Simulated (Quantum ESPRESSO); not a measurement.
## Collinear magnetic orders of Cr2CoO4 (Cochromite) with Quantum ESPRESSO

Does Cr2CoO4 (Cochromite) prefer parallel or opposed moments?

Main program and level: Quantum ESPRESSO 7.5; PBE with U = 3.5 eV on Co d and U = 3.5 eV on Cr d (ortho-atomic projectors); plane waves with GBRV 1.5 PBE potentials, no spin-orbit coupling.

## 1. Set-up

The structure is cubic, space group Fd-3m (No. 227). Conventional cell: a = 8.335 Å, b = 8.335 Å, c = 8.335 Å, α = 90.00°, β = 90.00°, γ = 90.00°. Cr has 6 O at 2.00 Å nearest. Co has 4 O at 1.96 Å nearest. Nearest to O lie 1 Co at 1.96 Å and 3 Cr at 2.00 Å. Farther neighbours and most contacts between anions are not listed.

The cell comes from the Crystallography Open Database.

## 2. Start 1: ferro ++++++

The signs are those of the starting moments on the seeded atoms, the atoms that are given a moment.

Input file pw.in:

```
&CONTROL
  calculation = 'scf'
  prefix = 'pwscf'
  outdir = './tmp'
  pseudo_dir = './pseudo'
  disk_io = 'nowf'
  tprnfor = .true.
  tstress = .true.
/
&SYSTEM
  ibrav = 0
  celldm(1) = 8
  nat = 14
  ntyp = 3
  ecutwfc = 40
  ecutrho = 280
  nbnd = 96
  occupations = 'smearing'
  smearing = 'fd'
  degauss = 0.00367493
  nspin = 2
  starting_magnetization(1) = 0.2143
  starting_magnetization(2) = 0.1765
  starting_magnetization(3) = 0
/
&ELECTRONS
  conv_thr = 2.8d-08
  electron_maxstep = 150
  mixing_beta = 0.3
/
ATOMIC_SPECIES
Cr     51.9961 cr_pbe_v1.5.uspp.F.UPF
Co     58.9332 co_pbe_v1.2.uspp.F.UPF
O      15.9990 o_pbe_v1.2.uspp.F.UPF
CELL_PARAMETERS alat
   0.0000000000000    0.9843819598941    0.9843819598941
   0.9843819598941    0.0000000000000    0.9843819598941
   0.9843819598941    0.9843819598941    0.0000000000000
ATOMIC_POSITIONS crystal
Cr      0.1250000000    0.1250000000    0.1250000000
Cr      0.6250000000    0.1250000000    0.1250000000
Cr      0.1250000000    0.1250000000    0.6250000000
Cr      0.1250000000    0.6250000000    0.1250000000
Co      0.7500000000    0.7500000000    0.7500000000
Co      0.5000000000    0.5000000000    0.5000000000
O       0.8860000000    0.8860000000    0.8860000000
O       0.9080000000    0.3640000000    0.3640000000
O       0.8860000000    0.8860000000    0.3420000000
O       0.3640000000    0.9080000000    0.3640000000
O       0.3420000000    0.8860000000    0.8860000000
O       0.3640000000    0.3640000000    0.3640000000
O       0.8860000000    0.3420000000    0.8860000000
O       0.3640000000    0.3640000000    0.9080000000
K_POINTS automatic
6 6 6 0 0 0
HUBBARD {ortho-atomic}
U Cr-3d 3.5000
U Co-3d 3.5000
```

Launch:

```bash
$ OMP_NUM_THREADS=1 mpirun -n 4 pw.x -nk 4 -in pw.in > pw.out
```

What it wrote:

```text
Program PWSCF v.7.5 starts

     Message from routine setup:
     using ibrav=0 with symmetry is DISCOURAGED, use correct ibrav instead

     K-points division:     npool     =       4
     Subspace diagonalization in iterative solution of the eigenvalue problem:

     G-vector sticks info
     --------------------
     sticks:   dense  smooth     PW     G-vecs:    dense   smooth      PW
     Sum        2395    1369    397                77233    33487    5209

     Using Slab Decomposition

     bravais-lattice index     =            0
     lattice parameter (alat)  =       8.0000  a.u.
     unit-cell volume          =     976.7668 (a.u.)^3
     number of atoms/cell      =           14
     number of atomic types    =            3
     number of electrons       =       138.00
     number of Kohn-Sham states=           96
     kinetic-energy cutoff     =      40.0000  Ry
     charge density cutoff     =     280.0000  Ry
     scf convergence threshold =      2.8E-08
     mixing beta               =       0.3000
     number of iterations used =            8  plain     mixing
     Exchange-correlation= SLA  PW   PBE  PBE
                           (   1   4   3   4   0   0   0)
     Hubbard projectors: ortho-atomic
     Hubbard parameters of DFT+U (Dudarev formulation) in eV:
     U(Cr-3d) =  3.5000
     U(Co-3d) =  3.5000

     Internal variables: lda_plus_u =T, lda_plus_u_kind = 0

     Internal variables: orbital_resolved =F, hub_pot_fix =F, apply_U = F

     celldm(1)=   8.000000  celldm(2)=   0.000000  celldm(3)=   0.000000
     celldm(4)=   0.000000  celldm(5)=   0.000000  celldm(6)=   0.000000

     crystal axes: (cart. coord. in units of alat)
               a(1) = (   0.000000   0.984382   0.984382 )
               a(2) = (   0.984382   0.000000   0.984382 )
               a(3) = (   0.984382   0.984382   0.000000 )

     reciprocal axes: (cart. coord. in units 2 pi/alat)
               b(1) = ( -0.507933  0.507933  0.507933 )
               b(2) = (  0.507933 -0.507933  0.507933 )
               b(3) = (  0.507933  0.507933 -0.507933 )

     PseudoPot. # 1 for Cr read from file:
     cr_pbe_v1.5.uspp.F.UPF
     Pseudo is Ultrasoft + core correction, Zval = 14.0
     Generated by new atomic code, or converted to UPF format
     Using radial grid of  857 points,  6 beta functions with:
                l(1) =   0
                l(2) =   0
                l(3) =   1
                l(4) =   1
                l(5) =   2
                l(6) =   2
     Q(r) pseudized with  8 coefficients,  rinner =    0.950   0.950   0.950
                                                       0.950   0.950

     PseudoPot. # 2 for Co read from file:
     co_pbe_v1.2.uspp.F.UPF
     Pseudo is Ultrasoft + core correction, Zval = 17.0
     Generated by new atomic code, or converted to UPF format
     Using radial grid of  863 points,  6 beta functions with:
                l(1) =   0
                l(2) =   0
                l(3) =   1
                l(4) =   1
                l(5) =   2
                l(6) =   2
     Q(r) pseudized with  8 coefficients,  rinner =    1.200   1.200   1.200
                                                       1.200   1.200

     PseudoPot. # 3 for O  read from file:
     o_pbe_v1.2.uspp.F.UPF
     Pseudo is Ultrasoft + core correction, Zval =  6.0
     Generated by new atomic code, or converted to UPF format
     Using radial grid of  737 points,  5 beta functions with:
                l(1) =   0
                l(2) =   0
                l(3) =   1
                l(4) =   1
                l(5) =   2
     Q(r) pseudized with  8 coefficients,  rinner =    0.900   0.900   0.900
                                                       0.900   0.900

     atomic species   valence    mass     pseudopotential
     Cr               14.00    51.99610     Cr( 1.00)
     Co               17.00    58.93320     Co( 1.00)
     O                 6.00    15.99900     O ( 1.00)

     Starting magnetic structure
     atomic species   magnetization
     Cr              0.214
     Co              0.176
     O               0.000

     48 Sym. Ops., with inversion, found (24 have fractional translation)

   Cartesian axes

     site n.     atom                  positions (alat units)
         1        Cr     tau(   1) = (   0.2460955   0.2460955   0.2460955  )
         2        Cr     tau(   2) = (   0.2460955   0.7382865   0.7382865  )
         3        Cr     tau(   3) = (   0.7382865   0.7382865   0.2460955  )
         4        Cr     tau(   4) = (   0.7382865   0.2460955   0.7382865  )
         5        Co     tau(   5) = (   1.4765729   1.4765729   1.4765729  )
         6        Co     tau(   6) = (   0.9843820   0.9843820   0.9843820  )
         7        O      tau(   7) = (   1.7443248   1.7443248   1.7443248  )
         8        O      tau(   8) = (   0.7166301   1.2521339   1.2521339  )
         9        O      tau(   9) = (   1.2088210   1.2088210   1.7443248  )
        10        O      tau(  10) = (   1.2521339   0.7166301   1.2521339  )
        11        O      tau(  11) = (   1.7443248   1.2088210   1.2088210  )
        12        O      tau(  12) = (   0.7166301   0.7166301   0.7166301  )
        13        O      tau(  13) = (   1.2088210   1.7443248   1.2088210  )
        14        O      tau(  14) = (   1.2521339   1.2521339   0.7166301  )

     number of k points=    16  Fermi-Dirac smearing, width (Ry)=  0.0037
                       cart. coord. in units 2pi/alat
        k(    1) = (   0.0000000   0.0000000   0.0000000), wk =   0.0046296
        k(    2) = (   0.0846555   0.0846555  -0.0846555), wk =   0.0370370
        k(    3) = (   0.1693110   0.1693110  -0.1693110), wk =   0.0370370
        k(    4) = (  -0.2539665  -0.2539665   0.2539665), wk =   0.0185185
        k(    5) = (   0.1693110  -0.0000000   0.0000000), wk =   0.0277778
        [... 11 further k-points ...]

     Dense  grid:    77233 G-vectors     FFT dimensions: (  60,  60,  60)

     Smooth grid:    33487 G-vectors     FFT dimensions: (  48,  48,  48)

     Check: negative core charge=   -0.000018
     Generating pointlists ...
     new r_m :   0.1945 (alat units)  1.5560 (a.u.) for type    1
     new r_m :   0.1913 (alat units)  1.5304 (a.u.) for type    2
     new r_m :   0.1913 (alat units)  1.5304 (a.u.) for type    3

     Initial potential from superposition of free atoms

     starting charge     131.9999, renormalised to     138.0000

     STARTING HUBBARD OCCUPATIONS:

     =================== HUBBARD OCCUPATIONS ===================
[...]
------------------------ ATOM    5 ------------------------
     Tr[ns(  5)] (up, down, total) =   2.20533  0.14843  2.35377
     Atomic magnetic moment for atom   5 =   2.05690
     [... lines left out ...]
     ------------------------ ATOM    6 ------------------------
     Tr[ns(  6)] (up, down, total) =   2.20533  0.14843  2.35377
     Atomic magnetic moment for atom   6 =   2.05690
     [... lines left out ...]
     Number of occupied Hubbard levels =   25.6359

     negative rho (up, down):  0.000E+00 4.038E-03

     total energy              =   -1537.09147300 Ry
     estimated scf accuracy    <      51.14265681 Ry

     total magnetization       =    22.28 Bohr mag/cell
     absolute magnetization    =    22.28 Bohr mag/cell

     iteration #  2     ecut=    40.00 Ry     beta= 0.30
     Davidson diagonalization with overlap
     ethr =  1.00E-02,  avg # of iterations =  3.0

     negative rho (up, down):  0.000E+00 6.542E-03

     total energy              =   -1553.21357387 Ry
     estimated scf accuracy    <      99.82847706 Ry

     total magnetization       =     2.17 Bohr mag/cell
     absolute magnetization    =     3.82 Bohr mag/cell

     iteration #  3     ecut=    40.00 Ry     beta= 0.30
     Davidson diagonalization with overlap
     ethr =  1.00E-02,  avg # of iterations =  2.5

     negative rho (up, down):  0.000E+00 8.842E-03

     total energy              =   -1554.36183242 Ry
     estimated scf accuracy    <      24.88217816 Ry

     total magnetization       =     6.00 Bohr mag/cell
     absolute magnetization    =    10.90 Bohr mag/cell

     [... further iterations left out ...]

     iteration # 16     ecut=    40.00 Ry     beta= 0.30
     Davidson diagonalization with overlap
     ethr =  5.51E-10,  avg # of iterations =  2.0

     negative rho (up, down):  0.000E+00 2.197E-02

     total energy              =   -1557.21538494 Ry
     estimated scf accuracy    <       0.00000040 Ry

     total magnetization       =    18.00 Bohr mag/cell
     absolute magnetization    =    18.25 Bohr mag/cell

     iteration # 17     ecut=    40.00 Ry     beta= 0.30
     Davidson diagonalization with overlap
     ethr =  2.92E-10,  avg # of iterations =  2.3

     negative rho (up, down):  0.000E+00 2.197E-02

     total energy              =   -1557.21538535 Ry
     estimated scf accuracy    <       0.00000016 Ry

     total magnetization       =    18.00 Bohr mag/cell
     absolute magnetization    =    18.24 Bohr mag/cell

     iteration # 18     ecut=    40.00 Ry     beta= 0.30
     Davidson diagonalization with overlap
     ethr =  1.18E-10,  avg # of iterations =  2.0

     negative rho (up, down):  0.000E+00 2.197E-02

     total energy              =   -1557.21538550 Ry
     estimated scf accuracy    <       0.00000003 Ry

     total magnetization       =    18.00 Bohr mag/cell
     absolute magnetization    =    18.24 Bohr mag/cell

     iteration # 19     ecut=    40.00 Ry     beta= 0.30
     Davidson diagonalization with overlap
     ethr =  2.18E-11,  avg # of iterations =  1.6

     negative rho (up, down):  0.000E+00 2.197E-02

     Magnetic moment per site  (integrated on atomic sphere of radius R)
     atom   1 (R=0.195)  charge= 10.9364  magn=  2.5316
     atom   2 (R=0.195)  charge= 10.9364  magn=  2.5316
     atom   3 (R=0.195)  charge= 10.9364  magn=  2.5316
     atom   4 (R=0.195)  charge= 10.9364  magn=  2.5316
     atom   5 (R=0.191)  charge= 14.2160  magn=  2.4909
     atom   6 (R=0.191)  charge= 14.2160  magn=  2.4909
     atom   7 (R=0.191)  charge=  5.4778  magn=  0.0166
     atom   8 (R=0.191)  charge=  5.4778  magn=  0.0166
     atom   9 (R=0.191)  charge=  5.4778  magn=  0.0166
     atom  10 (R=0.191)  charge=  5.4778  magn=  0.0166
     atom  11 (R=0.191)  charge=  5.4778  magn=  0.0166
     atom  12 (R=0.191)  charge=  5.4778  magn=  0.0166
     atom  13 (R=0.191)  charge=  5.4778  magn=  0.0166
     atom  14 (R=0.191)  charge=  5.4778  magn=  0.0166

     End of self-consistent calculation

     =================== HUBBARD OCCUPATIONS ===================
     ------------------------ ATOM    1 ------------------------
     Tr[ns(  1)] (up, down, total) =   3.60110  0.54079  4.14190
     Atomic magnetic moment for atom   1 =   3.06031
     [... lines left out ...]
     ------------------------ ATOM    2 ------------------------
     Tr[ns(  2)] (up, down, total) =   3.60110  0.54079  4.14190
     Atomic magnetic moment for atom   2 =   3.06031
     [... lines left out ...]
     ------------------------ ATOM    3 ------------------------
     Tr[ns(  3)] (up, down, total) =   3.60110  0.54079  4.14190
     Atomic magnetic moment for atom   3 =   3.06031
     [... lines left out ...]
     ------------------------ ATOM    4 ------------------------
     Tr[ns(  4)] (up, down, total) =   3.60110  0.54079  4.14190
     Atomic magnetic moment for atom   4 =   3.06031
     [... lines left out ...]
     ------------------------ ATOM    5 ------------------------
     Tr[ns(  5)] (up, down, total) =   4.95069  2.27567  7.22636
     Atomic magnetic moment for atom   5 =   2.67503
     [... lines left out ...]
     ------------------------ ATOM    6 ------------------------
     Tr[ns(  6)] (up, down, total) =   4.95069  2.27567  7.22636
     Atomic magnetic moment for atom   6 =   2.67503
     [... lines left out ...]
     Number of occupied Hubbard levels =   31.0203

     [... lines left out ...]
     the Fermi energy is    11.9772 ev

!    total energy              =   -1557.21538561 Ry
     estimated scf accuracy    <          5.5E-09 Ry
     smearing contrib. (-TS)   =      -0.00000000 Ry
     internal energy E=F+TS    =   -1557.21538561 Ry

     The total energy is F=E-TS. E is the sum of the following terms:
     one-electron contribution =    -804.12514776 Ry
     hartree contribution      =     473.26292003 Ry
     xc contribution           =    -214.60054180 Ry
     ewald contribution        =   -1012.30625172 Ry
     Hubbard energy            =       0.55363564 Ry

     total magnetization       =    18.00 Bohr mag/cell
     absolute magnetization    =    18.24 Bohr mag/cell

     convergence has been achieved in  19 iterations

     negative rho (up, down):  0.000E+00 2.197E-02

     Forces acting on atoms (cartesian axes, Ry/au):

     atom    1 type  1   force =     0.00000000    0.00000000    0.00000000
     atom    2 type  1   force =    -0.00000000    0.00000000    0.00000000
     atom    3 type  1   force =    -0.00000000   -0.00000000    0.00000000
     atom    4 type  1   force =    -0.00000000    0.00000000    0.00000000
     atom    5 type  2   force =    -0.00000000   -0.00000000   -0.00000000
     atom    6 type  2   force =     0.00000000    0.00000000    0.00000000
     atom    7 type  3   force =     0.00259577    0.00259577    0.00259577
     atom    8 type  3   force =    -0.00259577    0.00259577    0.00259577
     atom    9 type  3   force =    -0.00259577   -0.00259577    0.00259577
     atom   10 type  3   force =     0.00259577   -0.00259577    0.00259577
     atom   11 type  3   force =     0.00259577   -0.00259577   -0.00259577
     atom   12 type  3   force =    -0.00259577   -0.00259577   -0.00259577
     atom   13 type  3   force =    -0.00259577    0.00259577   -0.00259577
     atom   14 type  3   force =     0.00259577    0.00259577   -0.00259577

     Total force =     0.012717     Total SCF correction =     0.000066

     Computing stress (Cartesian axis) and pressure

     negative rho (up, down):  0.000E+00 2.197E-02
          total   stress  (Ry/bohr**3)                   (kbar)     P=      100.92
   0.00068604  -0.00000000   0.00000000          100.92       -0.00        0.00
  -0.00000000   0.00068604   0.00000000           -0.00      100.92        0.00
   0.00000000   0.00000000   0.00068604            0.00        0.00      100.92

=------------------------------------------------------------------------------=
   JOB DONE.
=------------------------------------------------------------------------------=
```

It took 3.7 min on 4 MPI ranks of Intel Xeon at 2.70GHz, shared host; peak memory 1.1 GiB; 15 min of CPU time.

Spin moment in the atom's sphere by atom:

| atom | spin moment in the atom's sphere (μB) |
| --- | --- |
| Cr1 | 2.53 |
| Cr2 | 2.53 |
| Cr3 | 2.53 |
| Cr4 | 2.53 |
| Co5 | 2.49 |
| Co6 | 2.49 |
| O7 | 0.02 |
| O8 | 0.02 |
| O9 | 0.02 |
| O10 | 0.02 |
| O11 | 0.02 |
| O12 | 0.02 |
| O13 | 0.02 |
| O14 | 0.02 |

Read from the output:

| Property | Result |
| --- | --- |
| smearing term TS | 5.55e-11 eV |
| pressure | 10.09 GPa |
| magnetization | 18 μB |
| absolute magnetization | 18.24 μB |
| final state | ferromagnetic |

Spin density in the ac plane at fractional y = 0.342, with atoms of O within 0.2 Å of it.

Ten even steps from '_' (-0.02 e/Å³) to '@' (0.35 e/Å³), each cell a mean:
```
..::..__________..::....________
____..______..______..__________
____________....________________
________________________________
..____________....____________..
::....________::==::________....
----..________::@@##::________::
::--::________..##@@==..______..
......______..__..::::..__..____
____..______....__________....__
________________________________
______..________________________
______....______________________
::....______....::....______....
----..________..----..________::
::--::________..::--::..______..
```
Columns run along a (5.9 Å), rows up along c (5.9 Å). Atoms in or near the plane, at fractional coordinates: O at (0.91, 0.36), O at (0.36, 0.36), O at (0.89, 0.89), O at (0.36, 0.91).

Valence density in the ac plane at fractional y = 0.342, with atoms of O within 0.2 Å of it. It is the smooth field of the valence electrons, not physical close to the nuclei.

Ten even steps from '0' (0.1 e/Å³) to '9' (6.8 e/Å³), each cell a mean:
```
0000387200002662
1000169510001796
1000024310000376
1000001100000012
0000000000000000
0000000000000000
0000000011000000
0000110001000110
0000353100001352
2000389300001497
3000158510000268
2000013310000013
0000000000000000
0000000000000000
0000000000000000
0000232000001110
```
Columns run along a (5.9 Å), rows up along c (5.9 Å). Atoms in or near the plane, at fractional coordinates: O at (0.91, 0.36), O at (0.36, 0.36), O at (0.89, 0.89), O at (0.36, 0.91).

[end of part 1 of 3]

[Logs and program files are shortened in this print: banners, set-up blocks, solver, clock and traceback lines can be left out without a mark of their own.]

[Logs are printed without paths, hosts, clocks, repeated set-up lines and the standing remarks that a program may print on its own settings, such as how far it seeks lower states.]

[Hosts, paths, dates, database ids (printed as entryN), source tags and the programs' standing remarks are cut or masked in the printed files.]

[Where a cell is said to come from a database of computed structures, the database is the Materials Project.]
